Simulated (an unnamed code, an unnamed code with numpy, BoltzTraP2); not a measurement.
# How the level of theory moves the band edges of HfO2, part 2 of 2

Aim: how much do the gap and the masses of HfO2 depend on the level of theory, and what does each level cost?

unnamed code; DFT PBEsol, scalar-relativistic, plane waves, PAW (the session's first sound run).

So far, gap on the ground-state mesh (eV): step 2 (the cell as tabulated, PBEsol) 3.98; step 5 (curvature at the band edges, PBE with spin–orbit coupling, PBE spin-orbit) 4.08; step 6 (ground state, BLYP) 4.12; step 7 (curvature at the band edges, BLYP) 4.12; step 8 (ground state, r2SCAN) 4.59.

**9. Curvature at the band edges, r2SCAN**

Level of this step: DFT r2SCAN, scalar-relativistic, plane waves, PAW (unnamed code).

The geometry of step 7 again, with the functional and the cutoff changed.

File input.yaml:

```yaml
crystal:
  lattice:
    - [5.118, 0.0, 0.0]
    - [0.0, 5.1857, 0.0]
    - [-0.858663, 0.0, 5.213867]
  atoms:
    - { symbol: Hf, position: [0.2765306997, 0.0427986098, 0.2083128589] }
    - { symbol: Hf, position: [0.7234693003, 0.5427986098, 0.2916871411] }
    - { symbol: Hf, position: [0.7234693003, 0.9572013902, 0.7916871411] }
    - { symbol: Hf, position: [0.2765306997, 0.4572013902, 0.7083128589] }
    - { symbol: O, position: [0.4484881682, 0.7579465589, 0.4789457083] }
    - { symbol: O, position: [0.5515118318, 0.2579465589, 0.0210542917] }
    - { symbol: O, position: [0.5515118318, 0.2420534411, 0.5210542917] }
    - { symbol: O, position: [0.4484881682, 0.7420534411, 0.9789457083] }
    - { symbol: O, position: [0.0700213177, 0.3345281569, 0.3437405254] }
    - { symbol: O, position: [0.9299786823, 0.8345281569, 0.1562594746] }
    - { symbol: O, position: [0.9299786823, 0.6654718431, 0.6562594746] }
    - { symbol: O, position: [0.0700213177, 0.1654718431, 0.8437405254] }
kpoints:
  mp_grid: { grid: [6, 6, 6] }
hamiltonian:
  xc: r2scan
scf:
  occupations: { method: gaussian, width: 0.01 }
  n_extra_bands: 18
output:
  eigenvalues: true
  eigenstates:
    kpoints:
      - [-0.5, 0.0, 0.0]
      - [-0.49348356, 0.0, -0.001093284]
      - [-0.5, 0.006602638, 0.0]
      - [-0.5, 0.0, 0.006638502]
      - [-0.495392181, 0.00466877, -0.000773068]
      - [-0.495392181, -0.00466877, -0.000773068]
      - [-0.495392181, 0.0, 0.003921061]
      - [-0.495392181, 0.0, -0.005467198]
      [... 151 more points cut here ...]
checkpoint:
  read: start.run
  write: ck
  compress: false
  write_wavefunctions: false
  write_every: 100000
```

The cutoff isn't typed and follows the default for these files.

On the command line:

```console
$ dft run input.yaml --threads 4 --pin off --max-ram 16384MiB --backend cpu --events-out ev --progress --plain --runs-dir out
```

Numbers of over 12 decimals in the logs are rounded to 6 here.

Log:

```text
[...]
Crystal: 12 atoms, lattice volume = 138.378 Å³
Basis set: ecut = 500 eV, 3541 PW (Γ), exchange–correlation on 160×160×160 points (64 copies of the dense FFT grid, shifted against one another)
Bands: 94, of which v1, the nominal top of the filled ones, is band 76 counted from 1 (75 counted from 0)
Symmetry: 4 space group operations
[...]
k-points: 80 of 216
[...]
--- Band table (eV; the first three rows and the last of 80) ---
  k-point 0: bands = [... 72 lower, 13.2185, 13.2375, 13.5529, 13.7737, 18.8058, 19.4057, 19.4895, 19.8553, ... 14 higher]
  k-point 1: bands = [... 72 lower, 13.0227, 13.2015, 13.4514, 13.6823, 18.8462, 19.3141, 19.4028, 19.9489, ... 14 higher]
  k-point 2: bands = [... 72 lower, 12.9815, 13.1568, 13.2351, 13.4358, 18.9293, 19.1508, 19.4431, 19.7294, ... 14 higher]
  k-point 79: bands = [... 72 lower, 12.6792, 12.6792, 13.0251, 13.0251, 18.8552, 18.8552, 19.5737, 19.5737, ... 14 higher]
[key lines of the parts left out:]
SCF converged after 2 iterations
Free energy (F): -67505.734708 eV
Fermi energy:    16.068625 eV
```

Wall time 63 s (4 threads of Arm Neoverse V2, shared host); peak memory 1.6 GiB; 4.2 min of CPU time.

Numbers from this step:

| Property | Result |
| --- | --- |
| gap | 4.590 eV |
| least direct gap at the extrema | 4.679 eV |

Principal masses from central differences at 0.008 and 0.03 1/Å; none where several bands meet, where no mass tensor could be fitted or where the gap at the point is too small for a parabola. Band extrema:

```csv
band,point,k1,k2,k3,valleys in the zone,degeneracy,E - E_VBM (eV),direct gap there (eV),m1 (m_e),m2 (m_e),m3 (m_e),DOS mass of one valley (m_e),conductivity mass (m_e),non-parabolicity (1/eV)
conduction,Y,-0.5,0,0,1,1,4.59,4.679,0.991,1.04,5.05,1.73,1.38,-
conduction,Γ,0,0,0,1,1,5.032,5.032,0.64,0.951,3.32,1.26,1.03,-
valence,Γ,0,0,0,1,1,0,5.032,1.96,2.12,8.23,3.24,2.72,-
```

The gap goes from 3.98 eV at the first level to 4.59 eV.

**10. Ground state, PBE**

This step: DFT PBE, scalar-relativistic, plane waves, PAW (unnamed code).

input.yaml, the sections that differ from step 9:

```yaml
hamiltonian:
  xc: pbe
scf:
  occupations: { method: gaussian, width: 0.01 }
output:
  forces: true
  stress: true
  eigenvalues: true
  populations: true
# crystal, kpoints: as in step 9
# checkpoint: removed
```

Log:

```text
[...]
Crystal: 12 atoms, lattice volume = 138.378 Å³
Basis set: ecut = 420 eV, 2699 PW (Γ), exchange–correlation on 72×72×72 points (8 copies of the dense FFT grid, shifted against one another)
Bands: 92, of which v1, the nominal top of the filled ones, is band 76 counted from 1 (75 counted from 0)
Symmetry: 4 space group operations
[...]
k-points: 80 of 216
[...]
--- Löwdin populations: 12 sites ---
  site symbol       q [e]
     0     Hf     24.5799
     1     Hf     24.5799
     2     Hf     24.5799
     3     Hf     24.5799
     4      O      6.6840
     5      O      6.6840
     6      O      6.6840
     7      O      6.6840
     8      O      6.6423
     9      O      6.6423
    10      O      6.6423
    11      O      6.6423
  spilling = 0.002466 (of n_electrons = 152.000000)
[key lines of the parts left out:]
SCF converged after 7 iterations
Free energy (F): -67446.660898 eV
Fermi energy:    16.200452 eV
P = ⅓ Tr σ = 5.5540 GPa (55.540 kbar)
```

The job ended after 20 s (4 threads; peak memory 1 GiB; 76 s of CPU time).

This step gave:

| Property | Result |
| --- | --- |
| free energy | -67446.6609 eV |
| pressure | 5.554 GPa |
| energy per atom | -5620.5551 eV |
| gap on the ground-state mesh | 4.084 eV |
| direct gap on the ground-state mesh | 4.175 eV |

Against step 8 (now PBE and cutoff 420 eV), the gap on the ground-state mesh goes from 4.59 to 4.08 eV and the direct gap on the ground-state mesh goes from 4.68 eV to 4.18 eV.

**11. Effective masses, PBE**

Against step 9, at the same geometry, the functional and the cutoff change.

input.yaml: that of step 10 with these lines changed.

```diff
@@ -24,6 +24,21 @@
   occupations: { method: gaussian, width: 0.01 }
+  n_extra_bands: 18
 output:
-  forces: true
-  stress: true
   eigenvalues: true
-  populations: true
+  eigenstates:
+    kpoints:
+      - [-0.5, 0.0, 0.0]
+      - [-0.49348356, 0.0, -0.001093284]
+      - [-0.5, 0.006602638, 0.0]
+      - [-0.5, 0.0, 0.006638502]
+      - [-0.495392181, 0.00466877, -0.000773068]
+      - [-0.495392181, -0.00466877, -0.000773068]
+      - [-0.495392181, 0.0, 0.003921061]
+      - [-0.495392181, 0.0, -0.005467198]
+      [... 151 more points cut here ...]
+checkpoint:
+  read: start.run
+  write: ck
+  compress: false
+  write_wavefunctions: false
+  write_every: 100000
```

Log:

```text
[...]
Crystal: 12 atoms, lattice volume = 138.378 Å³
Basis set: ecut = 420 eV, 2699 PW (Γ)
Bands: 94, of which v1, the nominal top of the filled ones, is band 76 counted from 1 (75 counted from 0)
Symmetry: 4 space group operations
[...]
k-points: 80 of 216
[...]
--- Band table (eV; the first three rows and the last of 80) ---
  k-point 0: bands = [... 72 lower, 13.6186, 13.6411, 13.9518, 14.1586, 18.6967, 19.2654, 19.3775, 19.7186, ... 14 higher]
  k-point 1: bands = [... 72 lower, 13.4233, 13.6059, 13.8508, 14.0680, 18.7413, 19.2009, 19.2624, 19.8137, ... 14 higher]
  k-point 2: bands = [... 72 lower, 13.3939, 13.5553, 13.6326, 13.8275, 18.8286, 19.0428, 19.3048, 19.5970, ... 14 higher]
  k-point 79: bands = [... 72 lower, 13.0916, 13.0916, 13.4261, 13.4261, 18.7484, 18.7484, 19.4499, 19.4499, ... 14 higher]
[key lines of the parts left out:]
SCF converged after 3 iterations
Free energy (F): -67446.660989 eV
Fermi energy:    16.200502 eV
```

Run time: 40 s. Hardware: 4 threads; peak memory 1.2 GiB; 2.6 min of CPU time.

This step gave:

```yaml
free_energy: -67446.6610 eV
gap: 4.084 eV
least_direct_gap_at_the_extrema: 4.176 eV
```

Principal masses from central differences at 0.008 and 0.03 1/Å; none where several bands meet, where no mass tensor could be fitted or where the gap at the point is too small for a parabola. Band extrema:

```csv
band,point,k1,k2,k3,valleys in the zone,degeneracy,E - E_VBM (eV),direct gap there (eV),m1 (m_e),m2 (m_e),m3 (m_e),DOS mass of one valley (m_e),conductivity mass (m_e),non-parabolicity (1/eV)
conduction,Y,-0.5,0,0,1,1,4.084,4.176,1,1.02,4.01,1.6,1.35,-
conduction,Γ,0,0,0,1,1,4.538,4.538,0.625,0.958,2.99,1.21,1.01,-
valence,Γ,0,0,0,1,1,0,4.538,1.88,2.11,7.12,3.04,2.62,-
```

The gap goes from 3.98 eV at the first level to 4.08 eV.

**12. Ground state, LDA**

The same cell under LDA, so that only the level of theory changes.

This step: DFT LDA, scalar-relativistic, plane waves, PAW (unnamed code).

input.yaml, the sections that differ from step 11:

```yaml
hamiltonian:
  xc: lda
scf:
  occupations: { method: gaussian, width: 0.01 }
output:
  forces: true
  stress: true
  eigenvalues: true
  populations: true
# crystal, kpoints: as in step 11
# checkpoint: removed
```

Log:

```text
[...]
Crystal: 12 atoms, lattice volume = 138.378 Å³
Basis set: ecut = 420 eV, 2699 PW (Γ)
Bands: 92, of which v1, the nominal top of the filled ones, is band 76 counted from 1 (75 counted from 0)
Symmetry: 4 space group operations
[...]
k-points: 80 of 216
[...]
--- Löwdin populations: 12 sites ---
  site symbol       q [e]
     0     Hf     24.6441
     1     Hf     24.6441
     2     Hf     24.6441
     3     Hf     24.6441
     4      O      6.6505
     5      O      6.6505
     6      O      6.6505
     7      O      6.6505
     8      O      6.6088
     9      O      6.6088
    10      O      6.6088
    11      O      6.6088
  spilling = 0.002541 (of n_electrons = 152.000000)
[key lines of the parts left out:]
SCF converged after 8 iterations
Free energy (F): -66372.552110 eV
Fermi energy:    15.702570 eV
P = ⅓ Tr σ = -8.1594 GPa (-81.594 kbar)
```

The job ended after 20 s (4 threads; peak memory 1 GiB; 78 s of CPU time).

This step gave:

```
free energy                         : -66372.5521 eV
pressure                            : -8.159 GPa
energy per atom                     : -5531.0460 eV
gap on the ground-state mesh        : 3.894 eV
direct gap on the ground-state mesh : 3.990 eV
```

Against step 10 (now LDA), the gap on the ground-state mesh goes from 4.08 to 3.89 eV and the direct gap on the ground-state mesh goes from 4.18 eV to 3.99 eV.

**13. Curvature at the band edges, LDA**

Against step 11, at the same geometry, the functional changes.

input.yaml: that of step 12 with these lines changed.

```diff
@@ -24,6 +24,21 @@
   occupations: { method: gaussian, width: 0.01 }
+  n_extra_bands: 18
 output:
-  forces: true
-  stress: true
   eigenvalues: true
-  populations: true
+  eigenstates:
+    kpoints:
+      - [-0.5, 0.0, 0.0]
+      - [-0.49348356, 0.0, -0.001093284]
+      - [-0.5, 0.006602638, 0.0]
+      - [-0.5, 0.0, 0.006638502]
+      - [-0.495392181, 0.00466877, -0.000773068]
+      - [-0.495392181, -0.00466877, -0.000773068]
+      - [-0.495392181, 0.0, 0.003921061]
+      - [-0.495392181, 0.0, -0.005467198]
+      [... 151 more points cut here ...]
+checkpoint:
+  read: start.run
+  write: ck
+  compress: false
+  write_wavefunctions: false
+  write_every: 100000
```

Log:

```text
[...]
Crystal: 12 atoms, lattice volume = 138.378 Å³
Basis set: ecut = 420 eV, 2699 PW (Γ)
Bands: 94, of which v1, the nominal top of the filled ones, is band 76 counted from 1 (75 counted from 0)
Symmetry: 4 space group operations
[...]
k-points: 80 of 216
[...]
--- Band table (eV; the first three rows and the last of 80) ---
  k-point 0: bands = [... 72 lower, 13.2041, 13.2284, 13.5447, 13.7553, 18.0914, 18.6853, 18.7997, 19.1375, ... 14 higher]
  k-point 1: bands = [... 72 lower, 13.0050, 13.1935, 13.4428, 13.6622, 18.1403, 18.6209, 18.6837, 19.2436, ... 14 higher]
  k-point 2: bands = [... 72 lower, 12.9772, 13.1407, 13.2198, 13.4169, 18.2375, 18.4635, 18.7283, 19.0235, ... 14 higher]
  k-point 79: bands = [... 72 lower, 12.6695, 12.6695, 13.0078, 13.0078, 18.1573, 18.1573, 18.8665, 18.8665, ... 14 higher]
[key lines of the parts left out:]
SCF converged after 3 iterations
Free energy (F): -66372.552110 eV
Fermi energy:    15.702547 eV
```

Elapsed: 40 s, on 4 threads; peak memory 1.2 GiB; 2.6 min of CPU time.

Numbers from this step:

```yaml
gap: 3.894 eV
least_direct_gap_at_the_extrema: 3.990 eV
```

Principal masses from central differences at 0.008 and 0.03 1/Å; none where several bands meet, where no mass tensor could be fitted or where the gap at the point is too small for a parabola. Band extrema:

```csv
band,point,k1,k2,k3,valleys in the zone,degeneracy,E - E_VBM (eV),direct gap there (eV),m1 (m_e),m2 (m_e),m3 (m_e),DOS mass of one valley (m_e),conductivity mass (m_e),non-parabolicity (1/eV)
conduction,Y,-0.5,0,0,1,1,3.894,3.99,0.964,1.03,3.78,1.55,1.32,-
conduction,Γ,0,0,0,1,1,4.336,4.336,0.603,0.913,2.77,1.15,0.963,-
valence,Γ,0,0,0,1,1,0,4.336,1.82,2.01,6.69,2.9,2.51,-
```

The gap goes from 3.98 eV at the first level to 3.89 eV.

**14. The levels side by side**

This step: a comparison of the levels above (unnamed code with numpy post-processing).

Conductivity masses. Electrons: from the curvature at the edge. Holes: from the curvature at the edge. CPU times add up the ground-state, band and mass runs of each level on shared hosts; where the first level's ground state is a relaxation, they do not compare like with like.

```csv
level,gap (eV),VBM,CBM,electron conductivity mass (mₑ),hole conductivity mass (mₑ),CPU (s)
"PBEsol, PAW",3.976,Γ,Y,1.32,2.58,872
"PBE, spin-orbit coupling, PAW",4.080,Γ,Y,1.37,2.69,6550
"BLYP, PAW",4.123,Γ,Y,1.39,2.58,428
"r2SCAN, PAW",4.590,Γ,Y,1.38,2.72,698
"PBE, PAW",4.084,Γ,Y,1.35,2.62,449
"LDA, PAW",3.894,Γ,Y,1.32,2.51,450
```

**15. Results**

```json
{
 "PBEsol, PAW": "gap 3.98 eV, Γ to Y, electron conductivity mass 1.32 mₑ",
 "PBE, spin-orbit coupling, PAW": "gap 4.08 eV, Γ to Y, electron conductivity mass 1.37 mₑ",
 "BLYP, PAW": "gap 4.12 eV, Γ to Y, electron conductivity mass 1.39 mₑ",
 "r2SCAN, PAW": "gap 4.59 eV, Γ to Y, electron conductivity mass 1.38 mₑ",
 "PBE, PAW": "gap 4.08 eV, Γ to Y, electron conductivity mass 1.35 mₑ",
 "LDA, PAW": "gap 3.89 eV, Γ to Y, electron conductivity mass 1.32 mₑ"
}
```

The electron mass moves less than the gap (1.3 to 1.4 mₑ), so the choice among these levels matters little for it. At the common cell the levels leave pressures from -8.2 to 11.7 GPa; each relaxed on its own would give another gap. Spin–orbit coupling changes the gap by 0.00 eV. The widest gap comes from a level without spin–orbit coupling, which acts on the edges that have heavy-atom p or d character. Every level here is semilocal, and such functionals tend to give gaps that are too small, so their spread is no measure of the error. All levels share one cell, so the differences come from the level of theory, with the cutoffs and files that go with it.

[Launcher and loader lines and one remark on files are left out of these logs.]

[Logs are printed without paths, hosts, clocks, repeated set-up lines and the standing remarks that a program may print on its own settings, such as how far it seeks lower states.]

[Hosts, paths, dates, database ids (printed as entryN), source tags and the programs' standing remarks are cut or masked in the printed files.]
